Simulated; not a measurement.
# Sb_S in FeAsS (P2_1/c), charge −1, part 2 of 2

Wanted: the geometry of Sb_S at charge −1 in FeAsS (P2_1/c), and the states that it brings. We take a cell of 24 host atoms with 1 S taken out and 1 Sb put in.

Plane-wave PAW DFT, LDA; relaxation and single points of a defect supercell at fixed charge in a uniform background.

So far: Set-up; Relaxation, LDA.

### 3. Single point

Level of this step: plane-wave PAW DFT, LDA; single point of a charged defect supercell on the structure relaxed with LDA; PAW set soft_1.

Defect states can disperse in a cell of this size, so the energy is taken again at a 2×2×2 shifted mesh, on the relaxed structure. This run also reports how far each state near the gap is spread, and the spin density at the nuclei.

The sampling is now a 2×2×2 shifted mesh.

The input, qm1_M2.point/input.yaml:

```yaml
crystal:
  checkpoint: "../qm1_M2.relax.run"
  host: checkpoint
total_charge: -1
basis:
  ecutwfc: 420
  xc_grid: 2
hamiltonian:
  xc: lda
  pseudopotentials: { kind: paw, paw: { folder: soft_1 }, xc_functional: pbe }
kpoints:
  mp_grid: { grid: [2, 2, 2], shift: [0.5, 0.5, 0.5] }
magnetization:
  spin_polarized: true
  initial_magnetization: 2
  spin_locking: { lock_magnetization: hard }
scf:
  occupations: { method: fermi_dirac, width: 0.01 }
  max_iter: 60
output:
  forces: true
  eigenvalues: true
  charged_corrections:
    epsilon: [[21.97, 0.0, -0.06], [0.0, 24.24, 0.0], [-0.06, 0.0, 22.15]]
    static_epsilon: [[32.93, 0.0, -0.44], [0.0, 35.91, 0.0], [-0.44, 0.0, 34.34]]
    defect_position: [0.518712, 0.804266, 0.347379]
  eigenstates: { localisation: true }
  populations: true
  efg: {}
checkpoint:
  write: "../qm1_M2.point.run"
  compress: false
  write_wavefunctions: false
  write_every: 100000
```

The run is started by

```sh
$ dft run input.yaml --threads 4 --pin off --max-ram 15073MiB --backend cpu --events-out ev --progress --plain --runs-dir out
```

Numbers of over 12 decimals in the logs are rounded to 6 here.

The program printed:

```text
[...]
crystal.checkpoint: the structure is that of <dir>, a `relax` run, at its step 14: its result, under lda at a charge of -1 e; 24 atoms read, 4 with a starting moment; this run starts in the magnetic order that was found there; [...]
Sb: output.efg is read without spin–orbit coupling, which moves field gradients at and beside such atoms by some per cent and up to a factor of two; PAW files take it under magnetization.noncollinear and magnetization.spin_orbit
[...]
Crystal: 24 atoms, lattice volume = 324.920 Å³
Basis set: ecut = 420 eV, 6375 PW (Γ), exchange–correlation on 108×90×108 points (8 copies of the dense FFT grid, shifted against one another)
Bands: 185, of which v1, the nominal top of the filled ones, is band 153 counted from 1 (152 counted from 0)
Symmetry: 1 space group operations
[...]
k-points: 4 of 8 (time reversal used)
[...]
Starting moments: Σ|m| = 2 μB on 4 of 24 sites
[...]
SCF iter   1: F=—  HF=-85956.944270 eV  |F-HF|=—  |Δ(HF+E_count)|=         —  Δρ=3.94e-2 (↑3.94e-2 ↓3.91e-2)  dr2=1.60e1  dr2_m=3.81e-1  M=2.000 μB ∫|m|=2.244 μB  β_m=0.30  ethr=3.10e-3  ⟨swp⟩=6.8  Hψ=5788  notcnv=0  defer=3
[...]
SCF iter  16: F=-85969.497089 eV  HF=-85969.497090 eV  |F-HF|=5.61e-8  |Δ(HF+E_count)|=   3.49e-9  Δρ=2.01e-6 (↑1.87e-6 ↓2.01e-6)  dr2=5.98e-8  dr2_m=1.75e-10  M=2.000 μB ∫|m|=2.242 μB  ethr=2.88e-11  ⟨swp⟩=11.5  Hψ=8674  notcnv=0
SCF 1 converged in 16 iterations: F = -85969.497089 eV  dr2 = 5.98e-8
[...]
SCF converged after 16 iterations
[...]
Magnetization: 2.0000 μB (154.0000 up, 152.0000 down)
Absolute magnetization: 2.2427 μB (∫|ρ↑−ρ↓|, with the PAW one-centre terms)
[...]
Per-site moments (μB) at R_I (Å): [(0.091150, 0.863554), (0.222982, 0.878606), (0.087807, 0.880973), [... 21 left out ...]
Free energy (F): -85969.497089 eV
[...]
Internal energy: -85969.497087 eV  (E = F + TS)
E sigma→0 (E₀):  -85969.497088 eV
Entropy (-TS):   -0.000003 eV (-0.000 meV/atom)
Fermi energy:    15.411027 (↑ 15.596109, ↓ 15.107068) eV
[...]
--- Forces (eV/Å), atoms counted from 1 ---
  atom   1  Fe     0.08895711    -0.14273797     0.01398574
  atom   2  Fe    -0.02778649     0.24799779    -0.14353693
  [... 3 atoms left out ...]
  atom   6  Fe     0.20514962    -0.02585874     0.19278540
  [... 1 atom left out ...]
  atom   8  Fe    -0.06281490    -0.09796330    -0.02306923
  atom   9  As     0.09439343    -0.10262857     0.31503544
  [... 1 atom left out ...]
  atom  11  As     0.24081789     0.10609407     0.16201741
  [... 2 atoms left out ...]
  atom  14  As    -0.31163469     0.04176504    -0.22850231
  [... 4 atoms left out ...]
  atom  19  S      0.16297462     0.00842384     0.37526347
  atom  20  S      0.06886813    -0.05248308     0.41715119
  atom  21  S     -0.19434596    -0.07890965    -0.42933004
  [... 2 atoms left out ...]
  atom  24  Sb    -0.42321037    -0.04126518    -0.19024749
  max |Σ_I F_I| component: 3.50e-5 eV/Å
--- PAW observables at the nuclei: V_zz in 10²¹ V/m², potentials from the cell's mean, atoms counted from 1 ---
  atom   1  Fe V_zz =   -10.495953   η = 0.1828   by run symmetry: allowed
            electrostatic potential = -3210.800862 V   contact ρ = 101569.402163 e/Å³   contact ρ_s (e/Å³): all electrons +0.059467, valence +0.294864
  [... 8 lines on atoms farther from the defect left out ...]
  atom   6  Fe V_zz =    +7.113797   η = 0.5654   by run symmetry: allowed
[...]
atom   8  Fe V_zz =    +7.773736   η = 0.3748   by run symmetry: allowed
[...]
atom   9  As V_zz =   +18.850866   η = 0.4132   by run symmetry: allowed
[...]
atom  11  As V_zz =    -6.268209   η = 0.9925   by run symmetry: allowed
[...]
atom  14  As V_zz =   -19.103621   η = 0.9172   by run symmetry: allowed
[...]
atom  19  S  V_zz =    -4.886390   η = 0.4447   by run symmetry: allowed
[...]
atom  20  S  V_zz =    +4.449891   η = 0.9589   by run symmetry: allowed
[...]
atom  21  S  V_zz =    -4.645320   η = 0.3720   by run symmetry: allowed
[...]
atom  24  Sb V_zz =   -24.327896   η = 0.7168   by run symmetry: allowed
[...]
F Makov-Payne    = n/a  (the rows are of the electrons' constant alone; dft place-levels tells what screens the charge)
[...]
--- Band table (eV; the first three rows and the last of 8) ---
[...]
[... further k-points left out ...]
--- Löwdin populations: 24 sites ---
  site symbol       q [e]    m [muB]
     0     Fe     15.7940     0.0937
     1     Fe     15.7395     0.2309
  [... 3 atoms left out ...]
     5     Fe     15.7580     0.6333
  [... 1 atom left out ...]
     7     Fe     15.7655     0.5968
     8     As     15.0845    -0.0095
  [... 1 atom left out ...]
    10     As     15.1872    -0.0007
  [... 2 atoms left out ...]
    13     As     15.0751     0.0166
  [... 4 atoms left out ...]
    18      S      5.9763    -0.0026
    19      S      6.0038     0.0183
    20      S      5.9623    -0.0021
  [... 2 atoms left out ...]
    23     Sb     14.7762     0.0662
  spilling = 0.008578 (of n_electrons = 306.000000)
```

Run time: 90 s. Hardware: 4 threads of Arm Neoverse N1, shared host; peak memory 1.6 GiB; 5.8 min of CPU time.

In the SCF lines HF is the Harris–Foulkes energy and dr2 the Hartree energy of the density residual, in eV; the loop may stop once dr2 is under the threshold and the program's other checks hold. Hψ counts applications of the Hamiltonian.

Under LDA at a 2×2×2 shifted mesh the largest force component on this structure is 0.43 eV/Å, so it isn't at rest in these settings.

From eigenstates.tsv, first k-point; energies on the run's zero. The participation number counts the atoms that a state is spread over, of 24; bands count from 0.

```csv
spin,band,energy (eV),occupation,participation,largest share on,share
down,146,14.243,1.00,13.2,Fe2,0.14
down,147,14.329,1.00,11.4,Fe3,0.16
down,148,14.485,1.00,12.5,Fe6,0.15
down,149,14.545,1.00,7.0,Fe7,0.27
down,150,14.623,1.00,11.4,Fe2,0.15
down,151,14.709,1.00,12.0,Fe1,0.17
down,152,15.415,0.00,4.1,Fe8,0.35
down,153,15.595,0.00,11.7,Fe2,0.15
down,154,15.912,0.00,14.1,Fe5,0.12
down,155,16.005,0.00,14.0,Fe5,0.13
down,156,16.061,0.00,13.7,Fe3,0.13
up,148,14.355,1.00,13.7,Fe5,0.14
up,149,14.426,1.00,11.4,Fe2,0.14
up,150,14.484,1.00,6.5,Fe5,0.27
up,151,14.518,1.00,12.4,Fe3,0.15
up,152,14.828,1.00,9.6,Fe8,0.19
up,153,15.336,1.00,11.5,Fe2,0.17
up,154,15.761,0.00,14.8,Fe2,0.10
up,155,15.892,0.00,12.7,Fe3,0.13
up,156,15.959,0.00,14.6,Fe5,0.14
up,157,15.984,0.00,15.6,Fe1,0.11
up,158,16.084,0.00,14.8,Fe5,0.12
```

Under LDA at the first k-point of a 2×2×2 shifted mesh, the highest filled state is spin up, spread over 12 of 24 atoms, and the lowest empty one, 0.08 eV above it, is spin down, spread over 4 of 24 atoms.

Valence electrons by atom (Löwdin), nearest atoms first, with the excess over far atoms of the same element, which can also hold differences between inequivalent host sites (the log counts sites from 0):

```csv
atom,distance from the centre (Å),electrons,excess
Sb24,0.10,14.776,-
Fe1,2.26,15.794,0.056
Fe6,2.38,15.758,0.020
Fe8,2.40,15.765,0.027
As11,2.53,15.187,0.123
As14,2.96,15.075,0.011
As9,2.98,15.085,0.020
S19,3.11,5.976,-0.015
```

The largest moments in the atoms' spheres: Fe6 0.61, Fe8 0.57, Fe2 0.22, Fe4 0.18, Fe1 0.09, Fe3 0.09 μB.

Isotropic hyperfine couplings from the contact spin densities (Fermi contact term with core polarisation, no dipolar part), the largest:

```csv
atom,isotope,distance from the centre (Å),contact spin density (e/Å³),A (MHz)
Sb24,121Sb,0.10,0.393,31.3
As10,75As,3.24,0.221,12.6
As12,75As,4.39,0.186,10.6
As14,75As,2.96,0.174,9.9
As11,75As,2.53,0.172,9.8
As16,75As,3.26,0.149,8.5
As15,75As,3.23,-0.0871,-5.0
S18,33S,3.38,0.155,3.9
Fe8,57Fe,2.40,0.235,2.5
Fe2,57Fe,3.65,-0.194,-2.1
```

### 4. A series in cutoff

qm1_M2.s0/input.yaml, as its differences from qm1_M2.point/input.yaml of step 3:

```diff
@@ -5,3 +5,3 @@
 basis:
-  ecutwfc: 420
+  ecutwfc: 200
   xc_grid: 2
@@ -26,7 +26,4 @@
     defect_position: [0.518712, 0.804266, 0.347379]
-  eigenstates: { localisation: true }
-  populations: true
-  efg: {}
 checkpoint:
-  write: "../qm1_M2.point.run"
+  write: "../qm1_M2.s0.run"
   compress: false
```

Single points on the same structure, on Arm Neoverse N1, shared host:

```csv
setting,threads,energy less the last (eV),largest force (eV/Å),SCF cycles,time,peak memory (GiB)
200,4,148.6824,1.495,15,34 s,0.83
300,4,3.4435,0.412,18,58 s,1.1
520,4,0.0153,0.432,17,1.9 min,2.0
600,4,0.0080,0.432,17,2.3 min,2.4
700,4,0.0016,0.432,17,2.8 min,2.9
800,4,0.0000,0.432,17,3.6 min,3.3
```

From the caveats of place-levels on the LDA run of this state at a 2×2×2 shifted mesh, each cut to its opening words:

- charge −1 (2 μB): it parts from the run at its places by a charge that spreads by about 2.4 Å along one vector (0.9 Å or more is wide), by its potential at epsilon [[21.97, 0, [...]
- charge −1 (2 μB): the host's ions (past the first shell or, of a walk that freed a part, those that it held) aren't shown at rest: they stand up to 0.186 Å off their sites, 1.26 [...]
- charge −1 (2 μB): 2 of its atoms bear a moment where their sites in the host bear none, a quarter or more of an element's: the host was run without spin, so run it with spin
- charge −1 (2 μB): its displacements don't fall off away from the defect: farther atoms stand 0.084 Å off the host's places
- charge −1 (2 μB): it set out from the moments of a save, which an earlier run chose
- charge −1 (2 μB): its moments are held at its close (magnetization.spin_locking), by a field of 0.086 eV a Bohr magneton, and its energy and levels are of the state that this [...]

### 5. Outcome

| Quantity | Value |
| --- | --- |
| charge | −1 |
| total moment | 2.00 μB, locked in the input |
| energy over the lowest state of this charge, uncorrected | 0.63 eV |
| energy gained in the first finished relaxation of this state as set up | 1.89 eV, from the randomly displaced start |
| largest displacement from the ideal sites | 0.28 Å |
| neighbours of Sb24 | Fe 2.31, Fe 2.35, Fe 2.42, As 2.47, As 2.95, As 3.04 Å |
| correction by place-levels, image charge and alignment (LDA) | -0.62 eV |
| move of Sb24 off its site | 0.11 Å |
| highest filled state at the first k-point | spin up, spread over 12 of 24 atoms |
| lowest empty state at the first k-point | 0.08 eV above it, spin down, spread over 4 of 24 atoms |
| largest moment in an atom's sphere | 0.61 μB on Fe6; 1 other comes within a tenth of that |

In words: At charge −1 the cell relaxes by 1.89 eV from its start (a figure that depends in part on that start) in its first finished relaxation; after the last one (LDA) atoms stand up to 0.28 Å from the ideal sites; at the first k-point the highest filled state is spread over 12 of 24 atoms and the lowest empty one lies 0.08 eV above it. place-levels (LDA) holds charge −1 at 0 μB (lowest) and 2 μB (0.59 eV over the lowest), and puts (0/−1) at 0.12 eV above the valence top, with a gap of 0.79 eV. Another run of this charge, with another spin or start, lies 0.63 eV lower under LDA at a 2×2×2 shifted mesh, so this is not the ground state. The energy fell by 1.895 eV from the randomly displaced start; against the sites as typed, Fe8 ends farthest off, by 0.28 Å, once the mean shift is taken out. Limits: the images are only 6.3 Å apart; LDA makes the gap too small and tends to spread out bound carriers; spin–orbit coupling, which can matter with heavy atoms, is left out; force components of up to 0.43 eV/Å remain in a run at the final settings.

[Logs are printed without paths, hosts, clocks, repeated set-up lines and the standing remarks that a program may print on its own settings, such as how far it seeks lower states.]

[Hosts, paths, dates, database ids (printed as entryN), source tags and the programs' standing remarks are cut or masked in the printed files.]

[A defect's name tells the site on which it was built; relaxed atoms can leave that site.]

[For some hosts the program warned that the k-mesh of the response run may be too coarse for force constants and the static dielectric constant; such warnings are not shown here.]
